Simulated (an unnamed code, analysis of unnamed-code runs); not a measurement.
# V_Cl (0) in a 54-atom cell of LiCl (Fm-3m)

Wanted: the geometry of V_Cl at charge 0 in LiCl (Fm-3m), and the states that it brings. We take a cell of 54 host atoms with 1 Cl taken out.

Main program and level: unnamed code; plane-wave PAW DFT, PBE; relaxation and single points of a defect supercell.

## Step 1: Starting point

The cell holds 53 atoms: 27 Li and 26 Cl. Cell: a = 10.923 Å, b = 10.923 Å, c = 10.923 Å, α = 60.0°, β = 60.0°, γ = 60.0°. It derives from LiCl (space group Fm-3m). Nearest the centre at fractional (0.500, 0.500, 0.500): Li50 at 2.57 Å, Li34 at 2.57 Å, Li46 at 2.57 Å, Li28 at 2.57 Å, Li44 at 2.57 Å, Li32 at 2.57 Å, Cl16 at 3.64 Å, Cl24 at 3.64 Å.

Structure file:

```xyz
53
Lattice="0.0000 7.7238 7.7238 7.7238 0.0000 7.7238 7.7238 7.7238 0.0000" Properties=species:S:1:pos:R:3 pbc="T T T"
Li    0.0000    0.0000    0.0000
Cl    2.5746    2.5746    2.5746
Li    2.5746    2.5746    0.0000
Cl    5.1492    5.1492    2.5746
Li    5.1492    5.1492    0.0000
Cl    7.7238    7.7238    2.5746
Li    2.5746    0.0000    2.5746
Cl    5.1492    2.5746    5.1492
Li    5.1492    2.5746    2.5746
Cl    7.7238    5.1492    5.1492
Li    7.7238    5.1492    2.5746
Cl   10.2984    7.7238    5.1492
Li    5.1492    0.0000    5.1492
Cl    7.7238    2.5746    7.7238
Li    7.7238    2.5746    5.1492
Cl   10.2984    5.1492    7.7238
Li   10.2984    5.1492    5.1492
Cl   12.8730    7.7238    7.7238
Li    0.0000    2.5746    2.5746
Cl    2.5746    5.1492    5.1492
Li    2.5746    5.1492    2.5746
Cl    5.1492    7.7238    5.1492
Li    5.1492    7.7238    2.5746
Cl    7.7238   10.2984    5.1492
Li    2.5746    2.5746    5.1492
Cl    5.1492    5.1492    7.7238
Li    5.1492    5.1492    5.1492
Li    7.7238    7.7238    5.1492
Cl   10.2984   10.2984    7.7238
Li    5.1492    2.5746    7.7238
Cl    7.7238    5.1492   10.2984
Li    7.7238    5.1492    7.7238
Cl   10.2984    7.7238   10.2984
Li   10.2984    7.7238    7.7238
Cl   12.8730   10.2984   10.2984
Li    0.0000    5.1492    5.1492
Cl    2.5746    7.7238    7.7238
Li    2.5746    7.7238    5.1492
Cl    5.1492   10.2984    7.7238
Li    5.1492   10.2984    5.1492
Cl    7.7238   12.8730    7.7238
Li    2.5746    5.1492    7.7238
Cl    5.1492    7.7238   10.2984
Li    5.1492    7.7238    7.7238
Cl    7.7238   10.2984   10.2984
Li    7.7238   10.2984    7.7238
Cl   10.2984   12.8730   10.2984
Li    5.1492    5.1492   10.2984
Cl    7.7238    7.7238   12.8730
Li    7.7238    7.7238   10.2984
Cl   10.2984   10.2984   12.8730
Li   10.2984   10.2984   10.2984
Cl   12.8730   12.8730   12.8730
```

The host's dielectric constants go in as inputs: 3.15 for the electrons alone, 9.35 with the ions, computed on the host (DFPT, PBEsol, on the LDA cell), and a cell off the functional's own equilibrium shifts the ionic part.

The cell's shortest repeat is 10.9 Å.

The run is spin-polarised, with the moment locked to 1 μB.

## Step 2: Geometry, PBE

Each atom starts 0.05 Å or so off its site in a random direction: a symmetric start keeps its symmetry, and would miss off-centre moves and Jahn–Teller distortions. Forces are taken at the zone centre alone. The electron count is odd, so at least one spin is unpaired; this run locks the moment at 1 μB.

The input, q0_M1.relax_smeared/input.yaml:

```yaml
crystal:
  lattice:
    - [0.0, 2.57460719, 2.57460719]
    - [2.57460719, 0.0, 2.57460719]
    - [2.57460719, 2.57460719, 0.0]
  atoms:
    - { symbol: Li, position: [0.0, 0.0, 0.0] }
    - { symbol: Cl, position: [0.5, 0.5, 0.5] }
  supercell: [3, 3, 3]
  defects: [{ vacancy: 27 }]
basis:
  ecutwfc: 420
  xc_grid: 2
hamiltonian:
  xc: pbe
  pseudopotentials: { kind: paw, paw: { folder: soft_1 } }
kpoints:
  mp_grid: { grid: [1, 1, 1] }
magnetization:
  spin_polarized: true
  initial_magnetization: 1
  spin_locking: { lock_magnetization: hard }
scf:
  occupations: { method: fermi_dirac, width: 0.01 }
  max_iter: 80
output:
  forces: true
  charged_corrections: { epsilon: 3.15, static_epsilon: 9.35 }
relax:
  f_tol: 0.01
  max_steps: 80
  random_displacement: { amplitude: 0.05, seed: 4323 }
checkpoint:
  write: "../q0_M1.relax_smeared.run"
  compress: false
  write_wavefunctions: true
  write_every: 100000
```

Launch:

```
> dft run input.yaml --threads 4 --pin off --max-ram 7536MiB --backend cpu --events-out ev --progress --plain --runs-dir out
```

Numbers of over 12 decimals in the logs are rounded to 6 here.

The program printed:

```text
[... repeated set-up lines and file paths are left out, and long positions are rounded to six places ...]
Engine: dft, aarch64-unknown-linux-gnu
Pseudopotentials: kind: paw
Pseudopotential: Li, paw, valence charge 3, recommended cutoff 420 eV (normal), soft_1/Li.paw
Pseudopotential: Cl, paw, valence charge 7, recommended cutoff 420 eV (normal), soft_1/Cl.paw
Functional definition: PBE
  parameter kappa = 0.804
  parameter beta = 0.066725
  exchange = pbe_x(kappa = kappa, mu = beta*pi^2/3)
  correlation = pbe_c(beta = beta)
Crystal: 53 atoms, lattice volume = 921.567 Å³
Basis set: ecut = 420 eV, 18053 PW (Γ), exchange–correlation on 150×150×150 points (8 copies of the dense FFT grid, shifted against one another)
Bands: 185, of which v1, the nominal top of the filled ones, is band 132 counted from 1 (131 counted from 0)
Symmetry: 1 space group operations
k-points: 1
Non-local potential: Li, projectors of the file, l = 0: 3, l = 1: 2, l = 2: 1
Non-local potential: Cl, projectors of the file, l = 0: 2, l = 1: 2, l = 2: 1
PAW form: soft (Blöchl's): semilocal exchange-correlation on the pseudo side does not see the compensation charge
PAW one-centre angular grid: Li, 110 points (default); XC on 96 Gauss nodes
PAW one-centre angular grid: Cl, 110 points (default); XC on 64 Gauss nodes
Initial density: superposition of atomic densities (chi_scale 0.1, normalization cell, long waves kept (reshape's long-wave potential 0.18 eV rms))
Starting moments: Σ|m| = 1 μB on 53 of 53 sites
Initial wavefunctions: pseudopotential atomic-orbital guess
Functional: x = pbe(κ = 0.804, μ = 0.219515), c = pbe(β = 0.066725)
iter 1 solved again at ethr=2.22e-3 eV; its pass at ethr=3.10e-3 eV (dr2=5.83e0 eV) is discarded
SCF iter   1: F=—  HF=-33685.596936 eV  |F-HF|=—  |Δ(HF+E_count)|=         —  Δρ=1.57e-2 (↑1.32e-2 ↓1.57e-2)  dr2=5.85e0  dr2_m=5.02e-2  M=1.000 μB ∫|m|=1.011 μB  β_m=0.30  ethr=2.22e-3  ⟨swp⟩=19.0  Hψ=4463  notcnv=0  defer=8
preconditioner: auto → Resta (q_TF=auto, 2.214 Å⁻¹)  ε∞=3.0  [insulator: Δε(μ)=2.377 eV  Ē_g=12.364 eV  σ=0.010 eV  W_gap=1.00  n_scr=168 (ndim 8)  ℏωp=17.7 eV  f_vac=0.000  D(μ)=0.00/eV (n_scr^D=0)  ε∞_Penn≈3.0]
spin=Collinear: Resta preconditioning applied to the charge; magnetization (m = ρ↑ − ρ↓) channel mixes plain (no charge-response kernel on spin).
SCF iter   2: F=—  HF=-33686.125258 eV  |F-HF|=—  |Δ(HF+E_count)|=   5.28e-1  Δρ=1.15e-2 (↑9.73e-3 ↓1.15e-2)  dr2=3.17e0  dr2_m=2.70e-2  M=1.000 μB ∫|m|=1.013 μB  β_m=0.65  ethr=2.22e-3  ⟨swp⟩=2.0  Hψ=444  notcnv=0  defer=78
SCF iter   3: F=—  HF=-33686.351880 eV  |F-HF|=—  |Δ(HF+E_count)|=   2.27e-1  Δρ=1.02e-3 (↑1.02e-3 ↓1.01e-3)  dr2=4.72e-2  dr2_m=3.84e-5  M=1.000 μB ∫|m|=1.035 μB  β_m=0.73  ethr=1.21e-3  ⟨swp⟩=3.5  Hψ=475  notcnv=0  defer=88
SCF iter   4: F=—  HF=-33686.390396 eV  |F-HF|=—  |Δ(HF+E_count)|=   3.85e-2  Δρ=3.52e-4 (↑3.16e-4 ↓3.52e-4)  dr2=4.27e-3  dr2_m=3.52e-5  M=1.000 μB ∫|m|=1.030 μB  β_m=0.85  ethr=1.79e-5  ⟨swp⟩=3.5  Hψ=611  notcnv=0  defer=90
SCF iter   5: F=—  HF=-33686.401815 eV  |F-HF|=—  |Δ(HF+E_count)|=   1.14e-2  Δρ=6.67e-5 (↑6.31e-5 ↓6.67e-5)  dr2=1.35e-4  dr2_m=1.21e-6  M=1.000 μB ∫|m|=1.030 μB  β_m=0.92  ethr=1.62e-6  ⟨swp⟩=3.5  Hψ=588  notcnv=0  defer=90
SCF iter   6: F=—  HF=-33686.401650 eV  |F-HF|=—  |Δ(HF+E_count)|=   1.65e-4  Δρ=1.11e-5 (↑1.11e-5 ↓1.06e-5)  dr2=5.02e-6  dr2_m=4.24e-8  M=1.000 μB ∫|m|=1.030 μB  β_m=0.96  ethr=5.13e-8  ⟨swp⟩=3.5  Hψ=624  notcnv=0  defer=90
SCF iter   7: F=-33686.401638 eV  HF=-33686.401638 eV  |F-HF|=3.09e-7  |Δ(HF+E_count)|=   1.19e-5  Δρ=3.05e-6 (↑3.05e-6 ↓2.98e-6)  dr2=4.54e-7  dr2_m=8.06e-10  M=1.000 μB ∫|m|=1.030 μB  ethr=9.51e-10  ⟨swp⟩=4.5  Hψ=1008  notcnv=0
SCF 1 converged in 7 iterations: F = -33686.401638 eV  dr2 = 4.54e-7
  greatest PAW one-centre occupation: 1.000 electrons in one spin orbital (limit 2), on the Li atom at site 33 (counted from 0), in its partial waves of l = 0
relax step   1: F+E_penalty+E_count = -33686.40163810 eV  Δ(F+E_penalty+E_count) = +0.000e0 eV  max|allowed force component| = 1.593e-1 eV/Å  Δτ_max = 0.0000 Å  (7 SCF iters, dr2 threshold 2.50e-6 eV, accepted)
[... the SCF cycles and remarks between the steps are left out from here to the last step ...]
relax step   2: F+E_penalty+E_count = -33686.43615060 eV  Δ(F+E_penalty+E_count) = -3.451e-2 eV  max|allowed force component| = 1.509e-1 eV/Å  Δτ_max = 0.0933 Å  (6 SCF iters, dr2 threshold 1.59e-6 eV, accepted)
relax step   3: F+E_penalty+E_count = -33686.51774867 eV  Δ(F+E_penalty+E_count) = -8.160e-2 eV  max|allowed force component| = 7.809e-3 eV/Å  Δτ_max = 0.0791 Å  (6 SCF iters, dr2 threshold 1.42e-6 eV, accepted)
iter 1 solved again at ethr=2.99e-10 eV; its pass at ethr=3.10e-3 eV (dr2=7.87e-7 eV) is discarded
SCF iter   1: F=—  HF=-33686.517749 eV  |F-HF|=—  |Δ(HF+E_count)|=         —  Δρ=4.38e-6 (↑4.24e-6 ↓4.38e-6)  dr2=7.87e-7  dr2_m=1.03e-9  M=1.000 μB ∫|m|=1.031 μB  β_m=0.30  ethr=2.99e-10  ⟨swp⟩=1.0  Hψ=1027  notcnv=0  defer=90
SCF iter   2: F=—  HF=-33686.517749 eV  |F-HF|=—  |Δ(HF+E_count)|=   5.90e-8  Δρ=2.96e-6 (↑2.85e-6 ↓2.96e-6)  dr2=3.43e-7  dr2_m=5.37e-10  M=1.000 μB ∫|m|=1.031 μB  β_m=0.58  ethr=2.99e-10  ⟨swp⟩=1.0  Hψ=280  notcnv=0  defer=90
SCF iter   3: F=-33686.517749 eV  HF=-33686.517749 eV  |F-HF|=1.86e-8  |Δ(HF+E_count)|=   2.23e-7  Δρ=7.83e-7 (↑7.71e-7 ↓7.83e-7)  dr2=2.91e-8  dr2_m=2.29e-11  M=1.000 μB ∫|m|=1.031 μB  ethr=3.80e-11  ⟨swp⟩=2.5  Hψ=1105  notcnv=0
SCF 4 converged in 3 iterations: F = -33686.517749 eV  dr2 = 2.91e-8
relax step   4: F+E_penalty+E_count = -33686.51774898 eV  Δ(F+E_penalty+E_count) = -3.110e-7 eV  max|allowed force component| = 7.889e-3 eV/Å  Δτ_max = 0.0000 Å  (3 SCF iters, accepted)
NSCF: frozen V_eff on 1 k-points
the band table was solved once a step of the walk had ended and its energy, with any forces and stress, was formed, with the checks that follow a solve (2203 applications of the Hamiltonian). They found nothing against the state; [...]
SCF converged after 3 iterations
Magnetization: 1.0000 μB (132.0000 up, 131.0000 down)
Absolute magnetization: 1.0306 μB (∫|ρ↑−ρ↓|, with the PAW one-centre terms)
Spin contamination: 0.0008 ħ² per cell (⟨S²⟩ above its minimum at these occupations)
Per-site moments (μB) at R_I (Å): [(0.00010506, 1.061043), (0.000226167, 1.060989), (0.00160251, 1.061078), [... 50 left out ...]
Free energy (F): -33686.517749 eV
Harris-Foulkes:  -33686.517749 eV  (|F-HF|=1.86e-8)
Internal energy: -33686.517749 eV  (E = F + TS)
E sigma→0 (E₀):  -33686.517749 eV
Fermi energy:    5.917315 (↑ 6.595143, ↓ 3.905392) eV
--- Per-component energies (eV) ---
  E_band       = -2842.567284
  E_kinetic    = 4437.636781
  E_local      = -9100.135807  (includes V_loc(G=0)·N_el)
  E_nonlocal   = 278.698208
  E_hartree    = 2732.094051
  E_xc         = -3058.878021
  E_vxc        = -3370.985749  (∫ρ·V_xc dr)
  E_paw        = -17790.472476  (= ΣΔE_a)
  E_vpaw       = -551.978157  (= ΣTr[D̂ρ^β])
  E_aug_tail   = 0.009349  (compensation charges beyond the density's cutoff)
  E_ewald      = -11185.469836
  E_smearing   = -0.000000  (= −TS)
  E_closure    = 0.000000  (closes the sum)
  Σ components = -33686.517749   (vs F -33686.517749, Δ=0.00e0)
--- Forces (eV/Å), atoms counted from 1 ---
  atom   1  Li    -0.00223743     0.00077331    -0.00122069
  atom   2  Cl     0.00303192     0.00115417    -0.00120176
  [... 25 atoms left out ...]
  atom  28  Li     0.00188387    -0.00309718    -0.00549640
  atom  29  Cl     0.00195297    -0.00482636    -0.00236335
  [... 2 atoms left out ...]
  atom  32  Li     0.00036501     0.00136018    -0.00042316
  atom  33  Cl     0.00186719     0.00206963     0.00122291
  atom  34  Li    -0.00175178    -0.00377828     0.00018452
  [... 4 atoms left out ...]
  atom  39  Cl     0.00185090     0.00177708     0.00255916
  [... 4 atoms left out ...]
  atom  44  Li    -0.00183018     0.00172690     0.00024882
  atom  45  Cl     0.00272206     0.00204977    -0.00055722
  atom  46  Li    -0.00193690    -0.00246334    -0.00438366
  [... 3 atoms left out ...]
  atom  50  Li     0.00277290     0.00090543    -0.00011811
  [... 3 atoms left out ...]
  max |Σ_I F_I| component: 9.10e-5 eV/Å
--- Band table (eV) ---
  k-point 0 ↑: bands = ["-42.1954", "-42.1948", "-42.1945", "-42.1944", [... 177 left out ...] "11.4131", "11.5112", "11.5128", "11.8251"]
  k-point 0 ↓: bands = ["-42.1939", "-42.1932", "-42.1930", "-42.1928", [... 177 left out ...] "11.4334", "11.5462", "11.5480", "11.8299"]
--- Relaxed structure (4 steps of the walk, 4 accepted, 0 SCFs on fresh bases) ---
  F+E_penalty+E_count = -33686.51774898 eV   max|allowed force component| = 7.889e-3 eV/Å
  atoms:
    - { symbol: Li, position: [0.000150, 0.000578, -0.000254] }
    - { symbol: Cl, position: [0.166807, 0.166898, 0.166230] }
    [... 25 atoms left out ...]
    - { symbol: Li, position: [0.333847, 0.333527, 0.666371] }
    - { symbol: Cl, position: [0.500280, 0.500157, 0.831663] }
    [... 2 atoms left out ...]
    - { symbol: Li, position: [0.332655, 0.667675, 0.332345] }
    - { symbol: Cl, position: [0.499981, 0.831970, 0.499718] }
    - { symbol: Li, position: [0.332939, 0.667338, 0.667483] }
    [... 4 atoms left out ...]
    - { symbol: Cl, position: [0.831841, 0.168267, 0.499921] }
    [... 4 atoms left out ...]
    - { symbol: Li, position: [0.666975, 0.333230, 0.332729] }
    - { symbol: Cl, position: [0.831972, 0.500317, 0.499537] }
    - { symbol: Li, position: [0.667892, 0.333266, 0.667168] }
    [... 3 atoms left out ...]
    - { symbol: Li, position: [0.667460, 0.667263, 0.332323] }
    [... 3 atoms left out ...]
```

Elapsed: 52 s, on 4 threads of Arm Neoverse N1, shared host; peak memory 1.3 GiB; 3.4 min of CPU time.

The steps of the relaxation:

| step | energy less that of the first step (eV) | largest force component (eV/Å) |
| --- | --- | --- |
| 1 | 0.0000 | 0.1593 |
| 2 | -0.0345 | 0.1509 |
| 3 | -0.1161 | 0.0078 |
| 4 | -0.1161 | 0.0079 |

The atoms that moved most (Å, from the sites as typed, ahead of the random displacement, the mean shift of all atoms taken out):

| atom | dx | dy | dz | length |
| --- | --- | --- | --- | --- |
| Cl33 | -0.014 | -0.001 | -0.013 | 0.019 |
| Cl12 | -0.015 | -0.002 | 0.012 | 0.019 |
| Cl22 | 0.012 | -0.001 | 0.012 | 0.017 |
| Cl16 | -0.013 | 0.011 | -0.002 | 0.017 |
| Cl45 | -0.002 | -0.013 | -0.010 | 0.017 |
| Cl10 | -0.001 | 0.010 | 0.013 | 0.016 |
| Cl29 | -0.013 | -0.010 | 0.001 | 0.016 |
| Cl31 | -0.002 | 0.011 | -0.012 | 0.016 |

The largest force component ends at 0.0079 eV/Å, within the tolerance of 0.01 eV/Å. The energy fell by 0.12 eV, counted from the randomly displaced start.

The atoms nearest to the centre after the run:

| atom | distance (Å) |
| --- | --- |
| Li28 | 2.569 |
| Li44 | 2.580 |
| Li50 | 2.585 |
| Li34 | 2.586 |
| Li32 | 2.587 |
| Li46 | 2.588 |
| Cl22 | 3.621 |
| Cl12 | 3.622 |
| Cl24 | 3.623 |
| Cl10 | 3.624 |
| Cl39 | 3.624 |
| Cl33 | 3.625 |
| Cl29 | 3.625 |
| Cl45 | 3.625 |
| Cl16 | 3.626 |
| Cl26 | 3.627 |

[end of part 1 of 2]

[Logs are printed without paths, hosts, clocks, repeated set-up lines and the standing remarks that a program may print on its own settings, such as how far it seeks lower states.]

[Hosts, paths, dates, database ids (printed as entryN), source tags and the programs' standing remarks are cut or masked in the printed files.]

[A defect's name tells the site on which it was built; relaxed atoms can leave that site.]

[For some hosts the program warned that the k-mesh of the response run may be too coarse for force constants and the static dielectric constant; such warnings are not shown here.]
